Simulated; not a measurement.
# Band gap of SrHfO3 (Pm-3m) from density functionals to GW, part 2 of 2

Wanted: a ladder of band gaps for SrHfO3 (Pm-3m), from density functionals to G0W0.

Density functionals, hybrids and G0W0, plane waves, PAW. Known limits of the many-body steps: finite bands, screening cutoff and k mesh; no spin-orbit coupling in G0W0.

So far. Step 5 (PBE0 on the 4×4×4 mesh): Over mesh and listed points the gap is 6.124 eV, from k = (0.500, 0.500, 0.500) to k = Γ. The least direct gap found is 6.404 eV, at k = Γ. PBE0 against HSE06: 6.124 − 5.368 = +0.756 eV, with the same mesh, files and cutoff, and both edges at the same k points. Step 6 (G0W0@LDA, 4×4×4 mesh, 551 empty bands, screening to 230 …): Over 7 of 10 irreducible mesh points the G0W0 gap is 5.518 eV, from k = (-0.500, -0.500, -0.500) to k = Γ.

In doubt: masses and optical values from hybrid runs of this build are listed as unsure (steps 7, 8), which bears on the screening that GW takes from such a start.

**7. G0W0@HSE06, 4×4×4 mesh, 256 empty bands, screening to 138 eV**

This step: G0W0 on HSE06, plane waves, PAW.

File input.yaml:

```yaml
crystal:
  lattice:
    - [4.1138, 0.0, 0.0]
    - [0.0, 4.1138, 0.0]
    - [0.0, 0.0, 4.1138]
  atoms:
    - { symbol: Sr, position: [0.5, 0.5, 0.5] }
    - { symbol: Hf, position: [0.0, 0.0, 0.0] }
    - { symbol: O, position: [0.5, 0.0, 0.0] }
    - { symbol: O, position: [0.0, 0.5, 0.0] }
    - { symbol: O, position: [0.0, 0.0, 0.5] }
kpoints:
  mp_grid: { grid: [4, 4, 4] }
hamiltonian:
  xc: hse06
  pseudopotentials: { kind: paw, paw: { folder: "./paw" } }
scf:
  occupations: { method: fixed }
gw:
  n_empty_bands: 256
  ecut_chi: 138
  qp_bands: [v2, c2]
  qp_kpoints: band_edges
  screening: { model: contour_deformation }
```

On the command line:

```sh
> dft run input.yaml --threads 3 --pin off --max-ram 92160MiB --backend cuda --events-out ev --progress --plain --runs-dir out --devices 1 --max-vram 13GiB
```

Numbers of over 12 decimals in the logs are rounded to 6 here.

Log:

```text
GPUs: using 1 of 1 available (devices: 1).
[...]
GPU FFT provider: cuFFT
GPU libraries: cuBLAS 13.8.2, cuFFT 12.4.0, cuSOLVER 12.3.4
Crystal: 5 atoms, lattice volume = 69.619 Å³
Basis set: ecut = 420 eV, 1357 PW (Γ)
Bands: 33, of which v1, the nominal top of the filled ones, is band 27 counted from 1 (26 counted from 0)
Symmetry: 48 space group operations
[...]
k-points: 10 of 64
[...]
1    28     15.0136    -9.6800    -4.2654   -14.5503  0.8514    15.6207    15.6185  root
     1    29     16.0965   -10.7469    -4.2304   -15.6825  0.8414    16.8050    16.8017  root
[...]
9    26      9.3798   -25.7455     3.9744   -21.7096  0.7911     9.3183     9.3184  root
     9    27      9.3798   -25.7455     3.9744   -21.7096  0.7911     9.3183     9.3184  root
     9    28     17.2748    -7.3535    -4.2014   -12.2392  0.8572    17.9621    17.9590  root
     9    29     17.2748    -7.3535    -4.2014   -12.2392  0.8572    17.9621    17.9590  root
[key lines of the parts left out:]
Free energy (F): -20980.305288 eV
Fermi energy:    9.379824 eV
```

It took 36 s on 1 × NVIDIA H100 80GB HBM3 (shared by 6 runs) with 3 threads of AMD EPYC 7R13 (Zen 3), shared host; peak memory 1.4 GiB; 25 s of CPU time.

This step gave:

- bands summed: 283
- RPA ε∞ on this mesh (eigenvalues): 3.447, 3.447, 3.447
- plane waves in the screening matrix: 251
- G0W0 gap over the corrected points: 6.023 eV
- k of the valence top: -0.5, -0.5, -0.5
- k of the conduction bottom: 0, 0, 0
- starting gap on the mesh: 5.368 eV
- Z at the valence top: 0.7911
- Z at the conduction bottom: 0.8535
- least direct G0W0 gap over the corrected points: 6.315 eV

Over 6 of 10 irreducible mesh points the G0W0 gap is 6.023 eV, from k = (-0.500, -0.500, -0.500) to k = Γ. The HSE06 gap of this run on the mesh is 5.368 eV. The two states that bound the G0W0 gap lie that far apart at the start, so the correction of the gap is 6.023 − 5.368 = +0.655 eV. G0W0@HSE06 against G0W0@LDA with 283 bands (a further run, in the table below): 6.023 − 5.419 = +0.604 eV, with the same mesh, files and cutoffs, and both edges at the same k points.

**8. G0W0@PBE0, 4×4×4 mesh, 256 empty bands, screening to 138 eV**

This step: G0W0 on PBE0, plane waves, PAW.

input.yaml, as its differences from that of step 7:

```diff
@@ -14,3 +14,3 @@
 hamiltonian:
-  xc: hse06
+  xc: pbe0
   pseudopotentials: { kind: paw, paw: { folder: "./paw" } }
```

Log:

```text
GPUs: using 1 of 1 available (devices: 1).
[...]
GPU FFT provider: cuFFT
GPU libraries: cuBLAS 13.8.2, cuFFT 12.4.0, cuSOLVER 12.3.4
Crystal: 5 atoms, lattice volume = 69.619 Å³
Basis set: ecut = 420 eV, 1357 PW (Γ)
Bands: 33, of which v1, the nominal top of the filled ones, is band 27 counted from 1 (26 counted from 0)
Symmetry: 48 space group operations
[...]
k-points: 10 of 64
[...]
1    28     15.3785    -9.6561    -4.1604   -14.1492  0.8592    15.7118    15.7112  root
     1    29     16.4732   -10.7132    -4.1223   -15.2639  0.8499    16.9027    16.9016  root
[...]
9    26      8.9860   -25.7479     3.8430   -22.1129  0.8015     9.1937     9.1941  root
     9    27      8.9860   -25.7479     3.8430   -22.1129  0.8015     9.1937     9.1941  root
     9    28     17.6422    -7.3443    -4.0911   -11.8589  0.8648    18.0666    18.0657  root
     9    29     17.6422    -7.3443    -4.0911   -11.8589  0.8648    18.0666    18.0657  root
[key lines of the parts left out:]
Free energy (F): -20978.092387 eV
Fermi energy:    8.986028 eV
```

Wall time 44 s (1 × NVIDIA H100 80GB HBM3 (shared by 6 runs) with 3 threads); peak memory 1.4 GiB; 37 s of CPU time.

This step gave:

| Property | Result |
| --- | --- |
| bands summed | 283 |
| RPA ε∞ on this mesh (eigenvalues) | 3.282, 3.282, 3.282 |
| plane waves in the screening matrix | 251 |
| G0W0 gap over the corrected points | 6.238 eV |
| k of the valence top | -0.5, -0.5, -0.5 |
| k of the conduction bottom | 0, 0, 0 |
| starting gap on the mesh | 6.124 eV |
| Z at the valence top | 0.8015 |
| Z at the conduction bottom | 0.8611 |
| least direct G0W0 gap over the corrected points | 6.532 eV |

Over 6 of 10 irreducible mesh points the G0W0 gap is 6.238 eV, from k = (-0.500, -0.500, -0.500) to k = Γ. The PBE0 gap of this run on the mesh is 6.124 eV. The two states that bound the G0W0 gap lie that far apart at the start, so the correction of the gap is 6.238 − 6.124 = +0.114 eV. G0W0@PBE0 against G0W0@HSE06 with 283 bands: 6.238 − 6.023 = +0.215 eV, with the same mesh, files and cutoffs, and both edges at the same k points.

**9. All levels together**

Each gap is the least one over the points named; times are wall times on shared hosts, not benchmarks. A G0W0 time includes the run's own self-consistent start. Runs with listed points see these and the mesh alone, so an edge that moves elsewhere is missed. Rows marked * are further runs, not shown as steps, whose inputs differ from the G0W0 step on the same start in the columns given; solver thresholds can differ too. Symmetry makes (0.500, 0.500, 0.500) and (-0.500, -0.500, -0.500) one point.

```
     level   mesh       files, cutoff  bands summed, screening                           points  gap (eV)               valence top  conduction bottom  least direct gap (eV)   time
       LDA  6×6×6  soft_1 PAW, 420 eV                        -                    mesh and path     3.644     (0.500, 0.500, 0.500)                  Γ                  3.833  3.7 s
   LDA+SOC  6×6×6  soft_1 PAW, 420 eV                        -           mesh and listed points     3.561     (0.500, 0.500, 0.500)                  Γ                  3.650   14 s
     HSE06  4×4×4  soft_1 PAW, 420 eV                        -           mesh and listed points     5.368     (0.500, 0.500, 0.500)                  Γ                  5.655   28 s
      PBE0  4×4×4  soft_1 PAW, 420 eV                        -           mesh and listed points     6.124     (0.500, 0.500, 0.500)                  Γ                  6.404   26 s
 G0W0@LDA*  4×4×4  soft_1 PAW, 420 eV               117, 69 eV  7 of 10 irreducible mesh points     5.390  (-0.500, -0.500, -0.500)                  Γ                  5.645   20 s
 G0W0@LDA*  4×4×4  soft_1 PAW, 420 eV              283, 138 eV  7 of 10 irreducible mesh points     5.419  (-0.500, -0.500, -0.500)                  Γ                  5.683   21 s
  G0W0@LDA  4×4×4  soft_1 PAW, 420 eV              578, 230 eV  7 of 10 irreducible mesh points     5.518  (-0.500, -0.500, -0.500)                  Γ                  5.795   14 s
G0W0@HSE06  4×4×4  soft_1 PAW, 420 eV              283, 138 eV  6 of 10 irreducible mesh points     6.023  (-0.500, -0.500, -0.500)                  Γ                  6.315   36 s
 G0W0@PBE0  4×4×4  soft_1 PAW, 420 eV              283, 138 eV  6 of 10 irreducible mesh points     6.238  (-0.500, -0.500, -0.500)                  Γ                  6.532   44 s
```

**10. Results**

- LDA, over mesh and path: 3.644 eV
- LDA+SOC, over mesh and listed points: 3.561 eV
- HSE06, over mesh and listed points: 5.368 eV
- PBE0, over mesh and listed points: 6.124 eV
- G0W0@LDA (578 bands, 4×4×4), over 7 of 10 irreducible mesh points: 5.518 eV
- G0W0@HSE06, over 6 of 10 irreducible mesh points: 6.023 eV
- G0W0@PBE0, over 6 of 10 irreducible mesh points: 6.238 eV
- known limits: finite bands, screening cutoff and k mesh; no spin-orbit coupling in G0W0

In words: The rows run from 3.561 eV (LDA+SOC) to 6.238 eV (G0W0@PBE0). They differ in mesh, bands and screening cutoff of G0W0 and the points over which the gap was sought as well as in level, so only pairs that share these are like for like. LDA+SOC against LDA: 3.561 − 3.644 = −0.083 eV, with the same mesh, set of files (read in its fully relativistic form for the spin-orbit run) and cutoff, and both edges at the same k points. The spin-orbit run sees mesh and listed points alone, so its gap is an upper bound: the coupling can move an edge off these points, and the change over the zone, its sign included where it is small, is not known. PBE0 against HSE06: 6.124 − 5.368 = +0.756 eV, with the same mesh, files and cutoff, and both edges at the same k points. G0W0@HSE06 against G0W0@LDA with 283 bands: 6.023 − 5.419 = +0.604 eV, with the same mesh, files and cutoffs, and both edges at the same k points. G0W0@PBE0 against G0W0@HSE06 with 283 bands: 6.238 − 6.023 = +0.215 eV, with the same mesh, files and cutoffs, and both edges at the same k points. G0W0@LDA (578 bands, 4×4×4) moves the gap of its own start on the mesh by 5.518 − 3.639 = +1.879 eV, between the same two levels. Both edges that LDA shows over mesh and path lie at k points where levels were corrected. Levels at other points were not corrected, so a lower G0W0 gap elsewhere in the zone is not ruled out. G0W0@HSE06 moves the gap of its own start on the mesh by 6.023 − 5.368 = +0.655 eV, between the same two levels. Both edges that HSE06 shows over mesh and listed points lie at k points where levels were corrected. Levels at other points were not corrected, so a lower G0W0 gap elsewhere in the zone is not ruled out. G0W0@PBE0 moves the gap of its own start on the mesh by 6.238 − 6.124 = +0.114 eV, between the same two levels. Both edges that PBE0 shows over mesh and listed points lie at k points where levels were corrected. Levels at other points were not corrected, so a lower G0W0 gap elsewhere in the zone is not ruled out. What spin-orbit coupling does to the G0W0 levels was not computed, so no sum with the G0W0 gap is formed. For G0W0@LDA: from 117 bands and 69 eV to 578 bands and 230 eV the gap moves by 5.518 − 5.390 = +0.128 eV (rung by rung 5.390, 5.419, 5.518 eV); bands and screening cutoff rise together, so their parts are not told apart. A line in one over the bands through the two highest rungs gives 5.518 + (5.518 − 5.419) × 283 / (578 − 283) = 5.613 eV, and through the pair below 5.419 + (5.419 − 5.390) × 117 / (283 − 117) = 5.439 eV. The two differ by 0.174 eV, not under the 0.030 eV asked, so the law does not hold well over these rungs and the limit is not known. The other G0W0 rows are shown at one basis each (283 bands), so their distance from the limit is not known here. For G0W0@LDA (578 bands, 4×4×4): the program's warnings for this run: pseudo functional mismatch. For the further run with 117 bands on the 4×4×4 mesh, the program warns: pseudo functional mismatch. For the further run with 283 bands on the 4×4×4 mesh, the program warns: pseudo functional mismatch. The G0W0 runs are scalar-relativistic. This is the ideal cubic cell; tilts or off-centring, which many perovskites show locally, are not in it. No pair of G0W0 runs that differ in the mesh alone is shown (4×4×4 is a supercell whose nearest images lie 16 Å apart), so the error from the mesh is not known here. G0W0@LDA runs of this series with other atomic data on the same mesh, not shown as steps, give 5.429 eV (hard PAW, 930 eV, 283 bands, screening to 138 eV; the table's row with the same empty bands and screening cutoff has 5.419 eV); where bands and cutoffs differ too, the part of the files is not isolated.

[Paths, hosts, dates, memory and timing lines, banners, echoed tables and standing remarks are left out of the program output.]

[Logs are printed without paths, hosts, clocks, repeated set-up lines and the standing remarks that a program may print on its own settings, such as how far it seeks lower states.]

[Runs of the session that timed out or met a known fault of the program may be left out.]

[Cells called generated may have been cut or substituted from an entry of the Crystallography Open Database or the Materials Project.]

[Hosts, paths, dates, database ids (printed as entryN), source tags and the programs' standing remarks are cut or masked in the printed files.]

[Where an RPA ε∞ is given, it is that of the G0W0 mesh and is not shown converged in it. Names of k-points follow the symmetry that the program found, which can be lower than the space group named. Band edges on a path are those of the sampled points; other points can move an edge, and change direct to indirect where valleys lie close.]

[Hybrid gaps are those of their k-mesh and are not shown converged in it.]
